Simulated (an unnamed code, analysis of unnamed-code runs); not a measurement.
# A defect in a sheet: V_S-F_S in monolayer BiS2, part 3 of 3

We look for the structure, spin, formation energy and gap states of neutral V_S-F_S in monolayer BiS2. Model: a cell of 36 host atoms with 2 S taken out and 1 F put in.

unnamed code; plane-wave PAW DFT, PBE; supercells relaxed in a periodic cell with vacuum, the primitive cell and the final single points with the Coulomb interaction cut along the normal.

So far. Step 4 (Band edges against the vacuum level): The band edges were searched for over the zone, on the density of this mesh. The valence top lies 5.71 eV and the conduction bottom 4.23 eV below the vacuum level: a gap of 1.47 eV. Step 5 (Relaxing the neutral defect): With the common shift of the atoms taken out, the largest displacement is 0.69 Å, and the sheet with its defect is 0.10 Å thicker than the perfect one.

## 6. Energies and states on the vacuum scale

Level of this step: plane-wave PAW DFT, PBE, Coulomb cut-off along the normal; single point of a defect in a monolayer on the structure relaxed with PBE (unnamed code).

Single points with the cut-off give energies without the images along the normal, and levels against the vacuum; the images in the plane remain.

The cell differs from the one that the last finished run ended in (c 17.000 → 33.000 Å).

q0_M1.point.pbe/input.yaml reads:

```yaml
crystal:
  lattice:
    - [15.70912552, -0.23361053, 0.0]
    - [-3.04104616, 11.93451513, 0.0]
    - [0.0, 0.0, 33.0]
  atoms:
    - { symbol: Bi, position: [0.49165967, 0.33348553, 0.48572053] }
    - { symbol: Bi, position: [0.19860527, 0.2378658, 0.51330956] }
[... 4 atom lines left out ...]
    - { symbol: Bi, position: [0.49147701, 0.66138907, 0.48645567] }
    - { symbol: Bi, position: [0.19859205, 0.56132573, 0.51340121] }
[... 1 atom line left out ...]
    - { symbol: F, position: [0.27363287, 0.42378828, 0.49161109] }
[... 17 atom lines left out ...]
    - { symbol: S, position: [0.59709137, 0.53325029, 0.45298872] }
[... 6 atom lines left out ...]
    - { symbol: S, position: [0.89158726, 0.79821539, 0.52411756] }
  periodic: [true, true, false]
basis:
  ecutwfc: 420
  xc_grid: 2
hamiltonian:
  xc: pbe
kpoints:
  mp_grid: { grid: [2, 1, 1] }
magnetization:
  spin_polarized: true
  initial_magnetization: 1
  spin_locking: { lock_magnetization: hard }
scf:
  occupations: { method: fixed }
  max_iter: 100
output:
  forces: true
  eigenvalues: true
  eigenstates: { localisation: true }
  populations: true
  band_densities: [{ bands: [v1, v1] }, { bands: [c1, c1] }]
  write_density: true
  write_potential: true
  volumetric_format: npy
checkpoint:
  write: "../q0_M1.point.pbe.run"
  compress: false
  write_wavefunctions: false
  write_every: 100000
```

Launch:

```sh
> dft run input.yaml --threads 8 --pin off --max-ram 15073MiB --backend cpu --events-out ev --progress --plain --runs-dir out
```

Numbers of over 12 decimals in the logs are rounded to 6 here.

What it wrote:

```text
[...]
Crystal: 35 atoms, lattice volume = 6163.422 Å³
Basis set: ecut = 420 eV, 120499 PW (Γ), exchange–correlation on 216×180×450 points (8 copies of the dense FFT grid, shifted against one another)
Bands: 195, of which v1, the nominal top of the filled ones, is band 160 counted from 1 (159 counted from 0)
Symmetry: 1 space group operations
[...]
k-points: 2
[...]
Starting moments: Σ|m| = 1 μB on 35 of 35 sites
[...]
SCF iter   1: F=—  HF=-169429.712863 eV  |F-HF|=—  |Δ(HF+E_count)|=         —  Δρ=9.13e-3 (↑8.78e-3 ↓9.13e-3)  dr2=3.71e1  dr2_m=1.40e-2  M=1.000 μB ∫|m|=1.007 μB  β_m=0.30  ethr=3.10e-3  ⟨swp⟩=7.0  Hψ=3362  notcnv=0  defer=122
[...]
SCF iter  17: F=-169419.673150 eV  HF=-169419.673150 eV  |F-HF|=3.78e-10  |Δ(HF+E_count)|=   1.28e-9  Δρ=6.63e-8 (↑5.83e-8 ↓6.63e-8)  dr2=6.03e-10  dr2_m=1.56e-10  M=1.000 μB ∫|m|=1.120 μB  ethr=1.45e-12  ⟨swp⟩=8.8  Hψ=4654  notcnv=0
SCF 1 converged in 17 iterations: F = -169419.673150 eV  dr2 = 6.03e-10
[...]
WARN: The output density's exchange-correlation potential varies sharply where the density is thin. Do not read a vacuum level from v_tot or v_xc, or from such a field of the output density. [...]
SCF converged after 17 iterations
[...]
the last check of whether an eigenvalue changes by more than its tolerance under the output density was not made (no_room)
Magnetization: 1.0000 μB (160.0000 up, 159.0000 down)
Absolute magnetization: 1.1252 μB (∫|ρ↑−ρ↓|, with the PAW one-centre terms)
[...]
Per-site moments (μB) at R_I (Å): [(0.055634, 1.051520), (0.00550434, 0.987831), (0.00834411, 1.061089), [... 32 left out ...]
Free energy (F): -169419.673150 eV
[...]
Internal energy: -169419.673150 eV  (E = F + TS)
E sigma→0 (E₀):  -169419.673150 eV
Fermi energy:    -4.457859 (↑ -4.457859, ↓ -5.797278) eV
[...]
--- Forces (eV/Å), atoms counted from 1 ---
  atom   1  Bi     0.00759210     0.00241243     0.00171247
  atom   2  Bi     0.00091874    -0.00988769    -0.00493538
  [... 1 atom left out ...]
  atom   4  S      0.00537045    -0.00977578    -0.00332793
  [... 1 atom left out ...]
  atom   6  S     -0.00355698     0.00007371     0.00381939
  atom   7  Bi     0.01699612    -0.00312367     0.00008859
  atom   8  Bi     0.00518201     0.00016296     0.00494262
  atom   9  S     -0.00027560     0.00118910    -0.01053381
  atom  10  F     -0.01255880     0.01471477    -0.00163454
  [... 4 atoms left out ...]
  atom  15  S     -0.00076493     0.01274791     0.00044431
  [... 12 atoms left out ...]
  atom  28  S     -0.00568847     0.00557049    -0.00471946
  [... 7 atoms left out ...]
  max |Σ_I F_I| component: 2.53e-6 eV/Å
--- Band table (eV) ---
[...]
[... further k-points left out ...]
  ° read free of the cell's end (the report's vacuum.weakly_bound_levels)
--- Löwdin populations: 35 sites ---
  site symbol       q [e]    m [muB]
     0     Bi     14.2698     0.2278
     1     Bi     14.0338     0.0287
  [... 1 atom left out ...]
     3      S      6.2479     0.0023
  [... 1 atom left out ...]
     5      S      6.2429     0.0019
     6     Bi     14.2661     0.2158
     7     Bi     14.0375     0.0284
     8      S      6.4458     0.0057
     9      F      7.5896     0.0036
  [... 4 atoms left out ...]
    14      S      6.2461     0.0024
  [... 12 atoms left out ...]
    27      S      6.4259    -0.0050
  [... 7 atoms left out ...]
  spilling = 0.005692 (of n_electrons = 319.000000)
--- Band densities, each state counted as filled ---
  window                                       electrons  max residual (eV)  cut levels
  bands: [v1, v1]                    1.000000 + 1.000000             2.7e-4           0
  bands: [c1, c1]                    1.000000 + 1.000000             3.7e-4           0
```

It took 2.6 min on 8 threads of Arm Neoverse V2, shared host; peak memory 13 GiB.

With the cut-off the largest force on the relaxed structure is 0.027 eV/Å, so the structure stays at rest.

States next to the filling edge at the first k-point, on the run's own zero (eigenstates.tsv). The participation number counts the atoms that a state is spread over, of 35; bands count from 0.

```tsv
spin	band	energy (eV)	occupation	participation	largest share on	share
down	153	-6.118	1.00	10.6	S17	0.18
down	154	-6.111	1.00	15.8	S4	0.11
down	155	-6.072	1.00	18.1	S15	0.08
down	156	-5.969	1.00	12.6	S4	0.15
down	157	-5.944	1.00	13.6	S15	0.14
down	158	-5.797	1.00	15.4	S29	0.11
down	159	-4.332	0.00	21.8	Bi1	0.11
down	160	-4.104	0.00	26.3	Bi1	0.06
down	161	-3.695	0.00	21.5	Bi1	0.10
down	162	-3.536	0.00	25.0	Bi1	0.07
down	163	-3.476	0.00	28.4	Bi13	0.07
up	154	-6.117	1.00	15.8	S4	0.11
up	155	-6.080	1.00	18.1	S15	0.09
up	156	-5.975	1.00	12.3	S4	0.16
up	157	-5.953	1.00	13.4	S15	0.14
up	158	-5.801	1.00	15.3	S29	0.11
up	159	-4.500	1.00	15.2	Bi1	0.15
up	160	-4.147	0.00	26.4	Bi13	0.06
up	161	-3.788	0.00	24.6	Bi1	0.08
up	162	-3.576	0.00	23.8	Bi1	0.09
up	163	-3.526	0.00	29.2	Bi13	0.06
up	164	-3.435	0.00	26.0	Bi19	0.08
```

Under PBE at the first k-point of a 2×1×1 Γ-centred mesh, the highest filled state is spin up, spread over 15 of 35 atoms, and the lowest empty one, 0.17 eV above it, is spin down, spread over 22 of 35 atoms.

Valence electrons by atom (Löwdin), nearest atoms first, with the excess over far atoms of the same element, which can also hold differences between inequivalent host sites (the log counts sites from 0):

```tsv
atom	distance from the centre (Å)	electrons	excess
F10	1.10	7.590	-
Bi2	3.00	14.034	-0.136
Bi8	3.00	14.037	-0.133
Bi7	3.05	14.266	0.096
Bi1	3.05	14.270	0.100
S28	4.15	6.426	0.097
S9	4.16	6.446	0.117
S6	4.17	6.243	-0.086
```

The largest moments in the atoms' spheres: Bi1 0.06, Bi7 0.05, S22 0.03, S34 0.03, S21 0.02, Bi12 0.02 μB.

Spin density in the ca plane at fractional y = 0.448, through the centre, with atoms of F and S within 0.45 Å of it.

Ten even steps from '0' (-0.08 × 1e-2 e/Å³) to '9' (1.69 × 1e-2 e/Å³), each cell a mean:
```
00000000000000000000000000000000000000000000
00000000000000000000000000000000000000000000
00000000000000000000000000000000000000000000
00000000000000000000000000000000000000000000
00000000000000000000011000000000000000000000
00000000000000000000010000000000000000000000
00000000000000000000000000000000000000000000
00000000000000000000000000000000000000000000
00000000000000000000000000000000000000000000
00000000000000000001100000000000000000000000
00000000000000000011000111000000000000000000
00000000000000000000135543100000000000000000
00000000000000000001479964210000000000000000
00000000000000000012468753210000000000000000
00000000000000000011233322110000000000000000
00000000000000000000000111000000000000000000
00000000000000000000033000000000000000000000
00000000000000000000001000000000000000000000
00000000000000000000000000000000000000000000
00000000000000000000000000000000000000000000
00000000000000000000000000000000000000000000
00000000000000000000000000000000000000000000
00000000000000000000000000000000000000000000
00000000000000000000000000000000000000000000
```
Columns run along c (16.0 Å, from fractional 0.26 to 0.74 of the cell), rows up along a (15.7 Å). Atoms in or near the plane, at fractional coordinates: F at (0.49, 0.27), S at (0.47, 0.80), S at (0.52, 0.89).

Valence density in the ca plane at fractional y = 0.448, through the centre, with atoms of F and S within 0.45 Å of it. It is the smooth field of the valence electrons, not physical close to the nuclei.

Ten steps, logarithmic in the rise over the least value, from '0' (0.0 e/Å³) to '9' (5.6 e/Å³), each cell a mean:
```
00000000000000000112222332110000000000000000
00000000000000000001234565421000000000000000
00000000000000000122345656642000000000000000
00000000000000001355566666532000000000000000
00000000000000002466565443210000000000000000
00000000000000001356664321000000000000000000
00000000000000000123333221100000000000000000
00000000000000000011122233321100000000000000
00000000000000011222222334443210000000000000
00000000000000123444322234443210000000000000
00000000000000023444332223332100000000000000
00000000000000011233332211110000000000000000
00000000000000000112222110000000000000000000
00000000000000000000111000000000000000000000
00000000000000000000000000000000000000000000
00000000000000000001232100000000000000000000
00000000000000000013688521000000000000000000
00000000000000000014799631000000000000000000
00000000000000000002355321100000000000000000
00000000000000000011122333221000000000000000
00000000000000012222222334443200000000000000
00000000000000123444322234443210000000000000
00000000000000123444332222332100000000000000
00000000000000012233332111110000000000000000
```
Columns run along c (16.0 Å, from fractional 0.26 to 0.74 of the cell), rows up along a (15.7 Å). Atoms in or near the plane, at fractional coordinates: F at (0.49, 0.27), S at (0.47, 0.80), S at (0.52, 0.89).

Electrostatic potential energy in the ca plane at fractional y = 0.448, through the centre, with atoms of F and S within 0.45 Å of it. With pseudopotentials it is smooth inside the atoms' cores, unlike the true potential.

Ten even steps from '0' (-11 eV) to '9' (0 eV), each cell a mean:
```
99999999999999998876555667889999999999999999
99999999999999998887763100168999999999999999
99999999999999999887640000028999999999999999
99999999999999999620000000168999999999999999
99999999999999998200000245789999999999999999
99999999999999998400002677889999999999999999
99999999999999999875555556788999999999999999
99999999999999999988764445678899999999999999
99999999999999999877765544346899999999999999
99999999999999987434666664125899999999999999
99999999999999986433445677678999999999999999
99999999999999988764323578999999999999999999
99999999999999988776545678999999999999999999
99999999999999998887777888999999999999999999
99999999999999999999999999999999999999999999
99999999999999999999999999999999999999999999
99999999999999999999411699999999999999999999
99999999999999999998100388888899999999999999
99999999999999999999854556788899999999999999
99999999999999999998764234678899999999999999
99999999999999998777765444457899999999999999
99999999999999986224666664236899999999999999
99999999999999986323456677678999999999999999
99999999999999988765434678899999999999999999
```
Columns run along c (16.0 Å, from fractional 0.26 to 0.74 of the cell; values clipped at the 3rd and 97th percentile), rows up along a (15.7 Å). Atoms in or near the plane, at fractional coordinates: F at (0.49, 0.27), S at (0.47, 0.80), S at (0.52, 0.89).

Formation energy from total energies, with S (S12 rings, Pnnm; not the stable S8 form) and F (F2 molecule) as references:

```tsv
total moment (μB)	formation energy (eV)
1	-1.61
```

At the limits that the elements set: -2.34 eV (Bi-rich) and -1.61 eV (S-rich); other compounds of these elements are not counted.

## 7. Outcome

| Property | Result |
| --- | --- |
| valence top of the perfect sheet below vacuum | 5.71 eV |
| gap of the perfect sheet (PBE) | 1.47 eV |
| largest displacement, common shift taken out | 0.69 Å |
| atoms nearest to the centre | F 1.10, Bi 3.00, Bi 3.00, Bi 3.05, Bi 3.05, S 4.15, S 4.16, S 4.17, S 4.17, S 4.18, S 4.18 Å |
| formation energy, elements as references (PBE) | -1.61 eV |
| moment of the lowest state among those obtained | 1 μB |
| levels over 0.1 eV inside the gap, on about a quarter of the atoms or fewer | 0 |
| further levels over 0.1 eV inside the gap, spread wider | 1 |

Under PBE the neutral defect costs -1.61 eV against the perfect sheet and the elements' reference phases, so it is downhill from them, with the moment held at 1 μB, the only one obtained. At the first k-point no level inside the gap and clear of its edges is confined to about a quarter of the atoms or fewer. 1 more level lies inside the gap, spread over more atoms. What this leaves open: the images lie 12.3 Å apart in the plane; semilocal functionals make the gap too small and spread bound carriers; Kohn–Sham levels are not transition levels, and excitons, strong in sheets, are left out; spin–orbit coupling, which matters for the heavy atoms here, is left out; the binding of the gas molecule that sets a chemical potential is uncorrected; a free-standing sheet, no substrate.

[Logs are printed without paths, hosts, clocks, repeated set-up lines and the standing remarks that a program may print on its own settings, such as how far it seeks lower states.]

[Hosts, paths, dates, database ids (printed as entryN), source tags and the programs' standing remarks are cut or masked in the printed files.]

[Maps of the electrostatic potential energy from the unnamed code leave out the sawtooth potential of an applied field or a dipole correction, so their vacuum need not be flat.]
